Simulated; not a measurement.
## The energy per atom of LaZn13 (Fm-3c)

Wanted: LaZn13 (Fm-3c) at rest, in the settings of the defect cells.

Program: an electronic-structure code. Level of theory: plane-wave PAW DFT, r2SCAN; relaxation of a reference phase for chemical potentials; PAW set soft_1. Results are calculated unless marked as measured.

## Step 1: Set-up

Symmetry: Fm-3c, No. 226, cubic system. Conventional cell: a = 12.060 Å, b = 12.060 Å, c = 12.060 Å, α = 90.00°, β = 90.00°, γ = 90.00°. Nearest to La lie 24 Zn at 3.50 Å. Zn has 12 Zn at 2.60 Å nearest. Nearest to Zn lie 10 Zn at 2.52 to 2.91 Å and 2 La at 3.50 Å. Farther neighbours are not listed.

## Step 2: Reference phase

Lattice and positions are set free, within the symmetry that the program keeps.

Contents of r2scan/input.yaml:

```yaml
crystal:
  lattice:
    - [0.0, 6.0299491, 6.0299491]
    - [6.0299491, 0.0, 6.0299491]
    - [6.0299491, 6.0299491, 0.0]
  atoms:
    - { symbol: La, position: [0.75, 0.75, 0.75] }
    - { symbol: La, position: [0.25, 0.25, 0.25] }
    - { symbol: Zn, position: [0.0, 0.0, 0.0] }
    - { symbol: Zn, position: [0.5, 0.5, 0.5] }
    - { symbol: Zn, position: [0.29946845, 0.05793788, 0.70053155] }
    - { symbol: Zn, position: [0.70053155, 0.94206212, 0.29946845] }
    - { symbol: Zn, position: [0.05793788, 0.29946845, 0.94206212] }
    - { symbol: Zn, position: [0.94206212, 0.70053155, 0.05793788] }
    - { symbol: Zn, position: [0.79946845, 0.44206212, 0.20053155] }
    - { symbol: Zn, position: [0.20053155, 0.55793788, 0.79946845] }
    - { symbol: Zn, position: [0.44206212, 0.79946845, 0.55793788] }
    - { symbol: Zn, position: [0.55793788, 0.20053155, 0.44206212] }
    - { symbol: Zn, position: [0.70053155, 0.29946845, 0.05793788] }
    - { symbol: Zn, position: [0.29946845, 0.70053155, 0.94206212] }
    - { symbol: Zn, position: [0.94206212, 0.05793788, 0.29946845] }
    - { symbol: Zn, position: [0.05793788, 0.94206212, 0.70053155] }
    - { symbol: Zn, position: [0.20053155, 0.79946845, 0.44206212] }
    - { symbol: Zn, position: [0.79946845, 0.20053155, 0.55793788] }
    - { symbol: Zn, position: [0.55793788, 0.44206212, 0.79946845] }
    - { symbol: Zn, position: [0.44206212, 0.55793788, 0.20053155] }
    - { symbol: Zn, position: [0.05793788, 0.70053155, 0.29946845] }
    - { symbol: Zn, position: [0.94206212, 0.29946845, 0.70053155] }
    - { symbol: Zn, position: [0.29946845, 0.94206212, 0.05793788] }
    - { symbol: Zn, position: [0.70053155, 0.05793788, 0.94206212] }
    - { symbol: Zn, position: [0.44206212, 0.20053155, 0.79946845] }
    - { symbol: Zn, position: [0.55793788, 0.79946845, 0.20053155] }
    - { symbol: Zn, position: [0.79946845, 0.55793788, 0.44206212] }
    - { symbol: Zn, position: [0.20053155, 0.44206212, 0.55793788] }
basis:
  ecutwfc: 500
  xc_grid: 2
hamiltonian:
  xc: r2scan
  pseudopotentials: { kind: paw, paw: { folder: soft_1 } }
kpoints:
  mp_grid: { grid: [6, 6, 6] }
scf:
  occupations: { method: fermi_dirac, width: 0.05 }
  max_iter: 150
output:
  forces: true
  stress: true
relax:
  f_tol: 0.01
  max_steps: 60
  cell: {}
checkpoint:
  write: "../r2scan.run"
  compress: false
  write_wavefunctions: false
  write_every: 100000
```

The run is started by

```console
dft run input.yaml --threads 4 --pin off --max-ram 6594MiB --backend cpu --events-out ev --progress --plain --runs-dir out
```

Numbers of over 12 decimals in the logs are rounded to 6 here.

Output:

```text
[... repeated set-up lines and file paths are left out, and long positions are rounded to six places ...]
Engine: dft, aarch64-unknown-linux-gnu
Pseudopotentials: kind: paw
Pseudopotential: La, paw, valence charge 11, recommended cutoff 500 eV (meta_gga), soft_1/La.paw
Pseudopotential: Zn, paw, valence charge 12, recommended cutoff 500 eV (meta_gga), soft_1/Zn.paw
Functional definition: r2SCAN
  parameter k0 = 0.174
  parameter k1 = 0.065
  parameter a1 = 4.9479
  exchange = r2scan_x(k0 = k0, k1 = k1, a1 = a1)
  correlation = r2scan_c
Crystal: 28 atoms, lattice volume = 438.501 Å³
Basis set: ecut = 500 eV, 11113 PW (Γ), exchange–correlation on 128×128×128 points (8 copies of the dense FFT grid, shifted against one another)
Bands: 201, of which v1, the nominal top of the filled ones, is band 167 counted from 1 (166 counted from 0)
Symmetry: 48 space group operations
Space group: Fm-3c (ITA 226), of the structure as read, at distance tolerance 7.6e-5 Å
k-points: 16 of 216
Non-local potential: La, projectors of the file, l = 0: 3, l = 1: 2, l = 2: 2, l = 3: 3
Non-local potential: Zn, projectors of the file, l = 0: 2, l = 1: 2, l = 2: 3, l = 3: 1
PAW form: soft (Blöchl's): semilocal exchange-correlation on the pseudo side does not see the compensation charge
PAW frozen core: La, regenerated for the run's functional (the file was generated under x = pbe(κ = 0.804, μ = 0.219515), c = pbe(β = 0.066725))
PAW frozen core: Zn, regenerated for the run's functional (the file was generated under x = pbe(κ = 0.804, μ = 0.219515), c = pbe(β = 0.066725))
PAW one-centre angular grid: La, 974 points (default); XC on 160 Gauss nodes
PAW one-centre angular grid: Zn, 590 points (default); XC on 160 Gauss nodes
Initial density: superposition of atomic densities (chi_scale 0.1, normalization cell, long waves kept (reshape's long-wave potential 0.01 eV rms))
Initial wavefunctions: pseudopotential atomic-orbital guess
Functional: x = r2scan, c = r2scan; τ floored in thin density (d = 2e-4 eV/Å³)
SCF iter   1: F=—  HF=-99009.676797 eV  |F-HF|=—  |Δ(HF+E_count)|=         —  Δρ=7.04e-2  dr2=5.02e1  dr2_τ=3.57e-1  ethr=3.10e-3  ⟨swp⟩=6.1  Hψ=15931  notcnv=0  defer=19
preconditioner: auto → Kerker (q_TF=auto, 2.607 Å⁻¹)  [metal: Δε(μ)=0.007 eV  Ē_g=8.158 eV  σ=0.050 eV  W_gap=0.04  n_scr=136 (ndim 8)  ℏωp=32.2 eV  f_vac=0.000  D(μ)=15.79/eV (n_scr^D=136)]
SCF iter   2: F=—  HF=-99004.415388 eV  |F-HF|=—  |Δ(HF+E_count)|=    5.26e0  Δρ=3.13e-2  dr2=4.21e0  dr2_τ=2.83e-1  ethr=3.10e-3  ⟨swp⟩=4.8  Hψ=7303  notcnv=0  defer=113
SCF iter   3: F=—  HF=-99004.345023 eV  |F-HF|=—  |Δ(HF+E_count)|=   7.04e-2  Δρ=1.78e-2  dr2=2.68e0  dr2_τ=1.87e-2  ethr=1.26e-3  ⟨swp⟩=3.0  Hψ=6701  notcnv=0  defer=319
SCF iter   4: F=—  HF=-99004.333651 eV  |F-HF|=—  |Δ(HF+E_count)|=   1.14e-2  Δρ=1.22e-2  dr2=4.82e-1  dr2_τ=2.10e-2  ethr=8.01e-4  ⟨swp⟩=4.6  Hψ=7547  notcnv=0  defer=309
SCF iter   5: F=—  HF=-99004.362630 eV  |F-HF|=—  |Δ(HF+E_count)|=   2.90e-2  Δρ=5.00e-3  dr2=1.18e-1  dr2_τ=4.76e-4  ethr=1.44e-4  ⟨swp⟩=3.7  Hψ=6342  notcnv=0  defer=256
SCF iter   6: F=—  HF=-99004.360574 eV  |F-HF|=—  |Δ(HF+E_count)|=   2.06e-3  Δρ=1.10e-3  dr2=5.31e-3  dr2_τ=7.02e-5  ethr=3.52e-5  ⟨swp⟩=3.8  Hψ=6408  notcnv=0  defer=256
SCF iter   7: F=—  HF=-99004.364370 eV  |F-HF|=—  |Δ(HF+E_count)|=   3.80e-3  Δρ=9.60e-4  dr2=4.56e-3  dr2_τ=3.80e-5  ethr=1.59e-6  ⟨swp⟩=2.9  Hψ=6062  notcnv=0  defer=256
SCF iter   8: F=—  HF=-99004.363943 eV  |F-HF|=—  |Δ(HF+E_count)|=   4.26e-4  Δρ=5.55e-4  dr2=1.96e-3  dr2_τ=2.02e-5  ethr=1.37e-6  ⟨swp⟩=2.0  Hψ=5461  notcnv=0  defer=256
SCF iter   9: F=—  HF=-99004.363685 eV  |F-HF|=—  |Δ(HF+E_count)|=   2.58e-4  Δρ=1.74e-4  dr2=3.02e-4  dr2_τ=1.64e-6  ethr=5.87e-7  ⟨swp⟩=2.7  Hψ=5787  notcnv=0  defer=256
SCF iter  10: F=—  HF=-99004.363648 eV  |F-HF|=—  |Δ(HF+E_count)|=   3.77e-5  Δρ=3.78e-5  dr2=8.37e-6  dr2_τ=9.69e-8  ethr=9.05e-8  ⟨swp⟩=2.8  Hψ=5940  notcnv=0  defer=250
SCF iter  11: F=—  HF=-99004.363882 eV  |F-HF|=—  |Δ(HF+E_count)|=   2.34e-4  Δρ=7.84e-6  dr2=3.50e-7  dr2_τ=1.13e-8  ethr=2.51e-9  ⟨swp⟩=2.0  Hψ=5937  notcnv=0  defer=250
SCF iter  12: F=-99004.363882 eV  HF=-99004.363882 eV  |F-HF|=4.98e-8  |Δ(HF+E_count)|=   1.16e-7  Δρ=4.92e-6  dr2=6.11e-8  dr2_τ=1.19e-9  ethr=2.99e-11  ⟨swp⟩=5.0  Hψ=11426  notcnv=0
SCF 1 converged in 12 iterations: F = -99004.363882 eV  dr2 = 6.11e-8
  greatest PAW one-centre occupation: 0.979 electrons in one spin orbital (limit 2), on the Zn atom at site 21 (counted from 0), in its partial waves of l = 2
relax step   1: F+E_penalty+E_count = -99004.36388209 eV  Δ(F+E_penalty+E_count) = +0.000e0 eV  max|allowed force component| = 2.144e-2 eV/Å  Δτ_max = 0.0000 Å  P = -0.229 GPa  Ω = 438.501 Å³  (12 SCF iters, dr2 threshold 1.00e-7 eV, accepted)
[... the SCF cycles and remarks between the steps are left out from here to the last step ...]
relax step   2: F+E_penalty+E_count = -99004.36550916 eV  Δ(F+E_penalty+E_count) = -1.627e-3 eV  max|allowed force component| = 9.478e-3 eV/Å  Δτ_max = 0.0014 Å  P = -0.053 GPa  Ω = 437.699 Å³  energy of the carried Pulay correction = +3.162e-4 eV  (6 SCF iters, dr2 threshold 1.32e-7 eV, accepted)
relax step   3: F+E_penalty+E_count = -99004.36578655 eV  Δ(F+E_penalty+E_count) = -2.774e-4 eV  max|allowed force component| = 6.493e-4 eV/Å  Δτ_max = 0.0010 Å  P = +0.005 GPa  Ω = 437.453 Å³  energy of the carried Pulay correction = +4.135e-4 eV  (8 SCF iters, dr2 threshold 6.91e-9 eV, accepted)
Initial wavefunctions: pseudopotential atomic-orbital guess (no wavefunctions were taken with the density)
iter 1 solved again at ethr=1.53e-8 eV; its pass at ethr=3.10e-3 eV (dr2=5.12e-5 eV) is discarded
SCF iter   1: F=—  HF=-99004.365046 eV  |F-HF|=—  |Δ(HF+E_count)|=         —  Δρ=6.54e-6  dr2=6.57e-8  dr2_τ=2.20e-8  ethr=1.53e-8  ⟨swp⟩=4.0  Hψ=26285  notcnv=0
SCF iter   2: F=—  HF=-99004.365261 eV  |F-HF|=—  |Δ(HF+E_count)|=   2.15e-4  Δρ=8.16e-6  dr2=1.36e-7  dr2_τ=1.20e-9  ethr=1.97e-11  ⟨swp⟩=3.0  Hψ=6241  notcnv=0
SCF iter   3: F=—  HF=-99004.365261 eV  |F-HF|=—  |Δ(HF+E_count)|=   4.74e-9  Δρ=7.95e-7  dr2=1.04e-9  dr2_τ=3.85e-10  ethr=1.97e-11  ⟨swp⟩=2.0  Hψ=5753  notcnv=0
SCF iter   4: F=—  HF=-99004.365261 eV  |F-HF|=—  |Δ(HF+E_count)|=   1.22e-8  Δρ=5.55e-7  dr2=4.21e-10  dr2_τ=1.43e-11  ethr=1.00e-12  ⟨swp⟩=5.0  Hψ=13886  notcnv=0
SCF iter   5: F=-99004.365261 eV  HF=-99004.365261 eV  |F-HF|=7.28e-11  |Δ(HF+E_count)|=   2.27e-9  Δρ=1.23e-7  dr2=6.46e-11  dr2_τ=1.22e-12  ethr=1.00e-12  ⟨swp⟩=4.9  Hψ=13028  notcnv=0
SCF 4 converged in 5 iterations: F = -99004.365261 eV  dr2 = 6.46e-11
relax step   4: F+E_penalty+E_count = -99004.36526140 eV  Δ(F+E_penalty+E_count) = +5.252e-4 eV  max|allowed force component| = 6.641e-4 eV/Å  Δτ_max = 0.0000 Å  P = +0.004 GPa  Ω = 437.453 Å³  stress off target by 3.62e-3 GPa  SCF on the basis re-selected at this cell (its energy is not comparable with the rows above)  (5 SCF iters)
basis re-selected at this cell: Δ(F+E_penalty+E_count) = +5.252e-4 eV, ΔP = -0.001 GPa vs the last step (what re-selecting the basis moved, of the pressure what is left beyond the Pulay correction that the steps carried, after the strain that the cell walked [...]
SCF converged after 5 iterations
Free energy (F): -99004.365261 eV
Harris-Foulkes:  -99004.365261 eV  (|F-HF|=7.28e-11)
Internal energy: -99004.313177 eV  (E = F + TS)
E sigma→0 (E₀):  -99004.339219 eV
Entropy (-TS):   -0.052085 eV (-1.860 meV/atom)
Fermi energy:    12.068860 eV
--- Per-component energies (eV) ---
  E_band       = 1296.802382
  E_kinetic    = 4194.433630
  E_local      = -49433.229032  (includes V_loc(G=0)·N_el)
  E_nonlocal   = 21532.416098
  E_hartree    = 18981.735316
  E_xc         = -2101.263685
  E_vxc        = -1681.228322  (∫ρ·V_xc dr)
  E_paw        = -60623.631000  (= ΣΔE_a)
  E_vpaw       = -11370.527700  (= ΣTr[D̂ρ^β])
  E_aug_tail   = 0.001909  (compensation charges beyond the density's cutoff)
  E_vtau       = 91.464873  (kinetic-family band-sum trace: ∫τ·v_τ [+ j·A + Jᵃ·Aᵃ] dr)
  E_ewald      = -31550.164821
  E_core_change = -4.611592  (= ΣΔE_core)
  E_smearing   = -0.052085  (= −TS)
  E_closure    = 0.000000  (closes the sum)
  Σ components = -99004.365261   (vs F -99004.365261, Δ=0.00e0)
--- Forces (eV/Å), atoms counted from 1 ---
  atom   1  La     0.00000000     0.00000000    -0.00000000
  atom   2  La    -0.00000000     0.00000000     0.00000000
  atom   3  Zn     0.00000000    -0.00000000     0.00000000
  atom   4  Zn     0.00000000     0.00000000     0.00000000
  atom   5  Zn     0.00066407    -0.00000000     0.00000457
  atom   6  Zn    -0.00066407     0.00000000    -0.00000457
  atom   7  Zn    -0.00066407    -0.00000000     0.00000457
  atom   8  Zn     0.00066407     0.00000000    -0.00000457
  atom   9  Zn    -0.00000457     0.00000000    -0.00066407
  atom  10  Zn     0.00000457    -0.00000000     0.00066407
  atom  11  Zn     0.00000457    -0.00000000    -0.00066407
  atom  12  Zn    -0.00000457     0.00000000     0.00066407
  atom  13  Zn     0.00000457     0.00066407    -0.00000000
  atom  14  Zn    -0.00000457    -0.00066407     0.00000000
  atom  15  Zn     0.00000457    -0.00066407    -0.00000000
  atom  16  Zn    -0.00000457     0.00066407     0.00000000
  atom  17  Zn    -0.00066407    -0.00000457    -0.00000000
  atom  18  Zn     0.00066407     0.00000457     0.00000000
  atom  19  Zn    -0.00066407     0.00000457    -0.00000000
  atom  20  Zn     0.00066407    -0.00000457     0.00000000
  atom  21  Zn     0.00000000     0.00000457     0.00066407
  atom  22  Zn    -0.00000000    -0.00000457    -0.00066407
  atom  23  Zn     0.00000000     0.00000457    -0.00066407
  atom  24  Zn    -0.00000000    -0.00000457     0.00066407
  atom  25  Zn     0.00000000    -0.00066407    -0.00000457
  atom  26  Zn    -0.00000000     0.00066407     0.00000457
  atom  27  Zn    -0.00000000    -0.00066407     0.00000457
  atom  28  Zn     0.00000000     0.00066407    -0.00000457
  max |Σ_I F_I| component: 2.70e-17 eV/Å
--- Stress (GPa, compression-positive) ---
        0.003621      -0.000000      -0.000000
       -0.000000       0.003621      -0.000000
       -0.000000      -0.000000       0.003621
  P = ⅓ Tr σ = 0.0036 GPa (0.036 kbar)
--- Relaxed structure (3 steps of the walk, 3 accepted, 1 SCFs on fresh bases) ---
  F+E_penalty+E_count = -99004.36526140 eV   max|allowed force component| = 6.641e-4 eV/Å   (the final SCF, on the basis selected at the relaxed cell)
  cell:  # Å, volume = 437.4532 Å³
    - [0, 6.025141, 6.025141]
    - [6.025141, 0, 6.025141]
    - [6.025141, 6.025141, 0]
  atoms:
    - { symbol: La, position: [0.75, 0.75, 0.75] }
    - { symbol: La, position: [0.25, 0.25, 0.25] }
    - { symbol: Zn, position: [0, 0, 0] }
    - { symbol: Zn, position: [0.5, 0.5, 0.5] }
    - { symbol: Zn, position: [0.299208, 0.058039, 0.700792] }
    - { symbol: Zn, position: [0.700792, 0.941961, 0.299208] }
    - { symbol: Zn, position: [0.058039, 0.299208, 0.941961] }
    - { symbol: Zn, position: [0.941961, 0.700792, 0.058039] }
    - { symbol: Zn, position: [0.799208, 0.441961, 0.200792] }
    - { symbol: Zn, position: [0.200792, 0.558039, 0.799208] }
    - { symbol: Zn, position: [0.441961, 0.799208, 0.558039] }
    - { symbol: Zn, position: [0.558039, 0.200792, 0.441961] }
    - { symbol: Zn, position: [0.700792, 0.299208, 0.058039] }
    - { symbol: Zn, position: [0.299208, 0.700792, 0.941961] }
    - { symbol: Zn, position: [0.941961, 0.058039, 0.299208] }
    - { symbol: Zn, position: [0.058039, 0.941961, 0.700792] }
    - { symbol: Zn, position: [0.200792, 0.799208, 0.441961] }
    - { symbol: Zn, position: [0.799208, 0.200792, 0.558039] }
    - { symbol: Zn, position: [0.558039, 0.441961, 0.799208] }
    - { symbol: Zn, position: [0.441961, 0.558039, 0.200792] }
    - { symbol: Zn, position: [0.058039, 0.700792, 0.299208] }
    - { symbol: Zn, position: [0.941961, 0.299208, 0.700792] }
    - { symbol: Zn, position: [0.299208, 0.941961, 0.058039] }
    - { symbol: Zn, position: [0.700792, 0.058039, 0.941961] }
    - { symbol: Zn, position: [0.441961, 0.200792, 0.799208] }
    - { symbol: Zn, position: [0.558039, 0.799208, 0.200792] }
    - { symbol: Zn, position: [0.799208, 0.558039, 0.441961] }
    - { symbol: Zn, position: [0.200792, 0.441961, 0.558039] }
```

The job ended after 4.2 min (4 threads of Arm Neoverse V1, shared host; peak memory 3.5 GiB; 16 min of CPU time).

Little changed from the start: no atom moved by 0.005 Å and no cell edge by 0.1 %.

This step gave:

- energy per atom on the program's zero: -3535.8693 eV

## Step 3: Results

```json
{
  "formation energy from La (dhcp) and Zn (hcp)": "-0.250 eV/atom",
  "volume per atom, start and end": "15.66 and 15.62 Å³",
  "cell vectors at the end, lengths": "8.521, 8.521, 8.521 Å"
}
```

The energy per atom is on the program's own zero and has a meaning only in differences between runs alike.

[Logs are printed without paths, hosts, clocks, repeated set-up lines and the standing remarks that a program may print on its own settings, such as how far it seeks lower states.]

[Elemental Th, Pa, Ac and Ra were run at their measured lattice, without relaxation.]

[Hosts, paths, dates, database ids (printed as entryN), source tags and the programs' standing remarks are cut or masked in the printed files.]
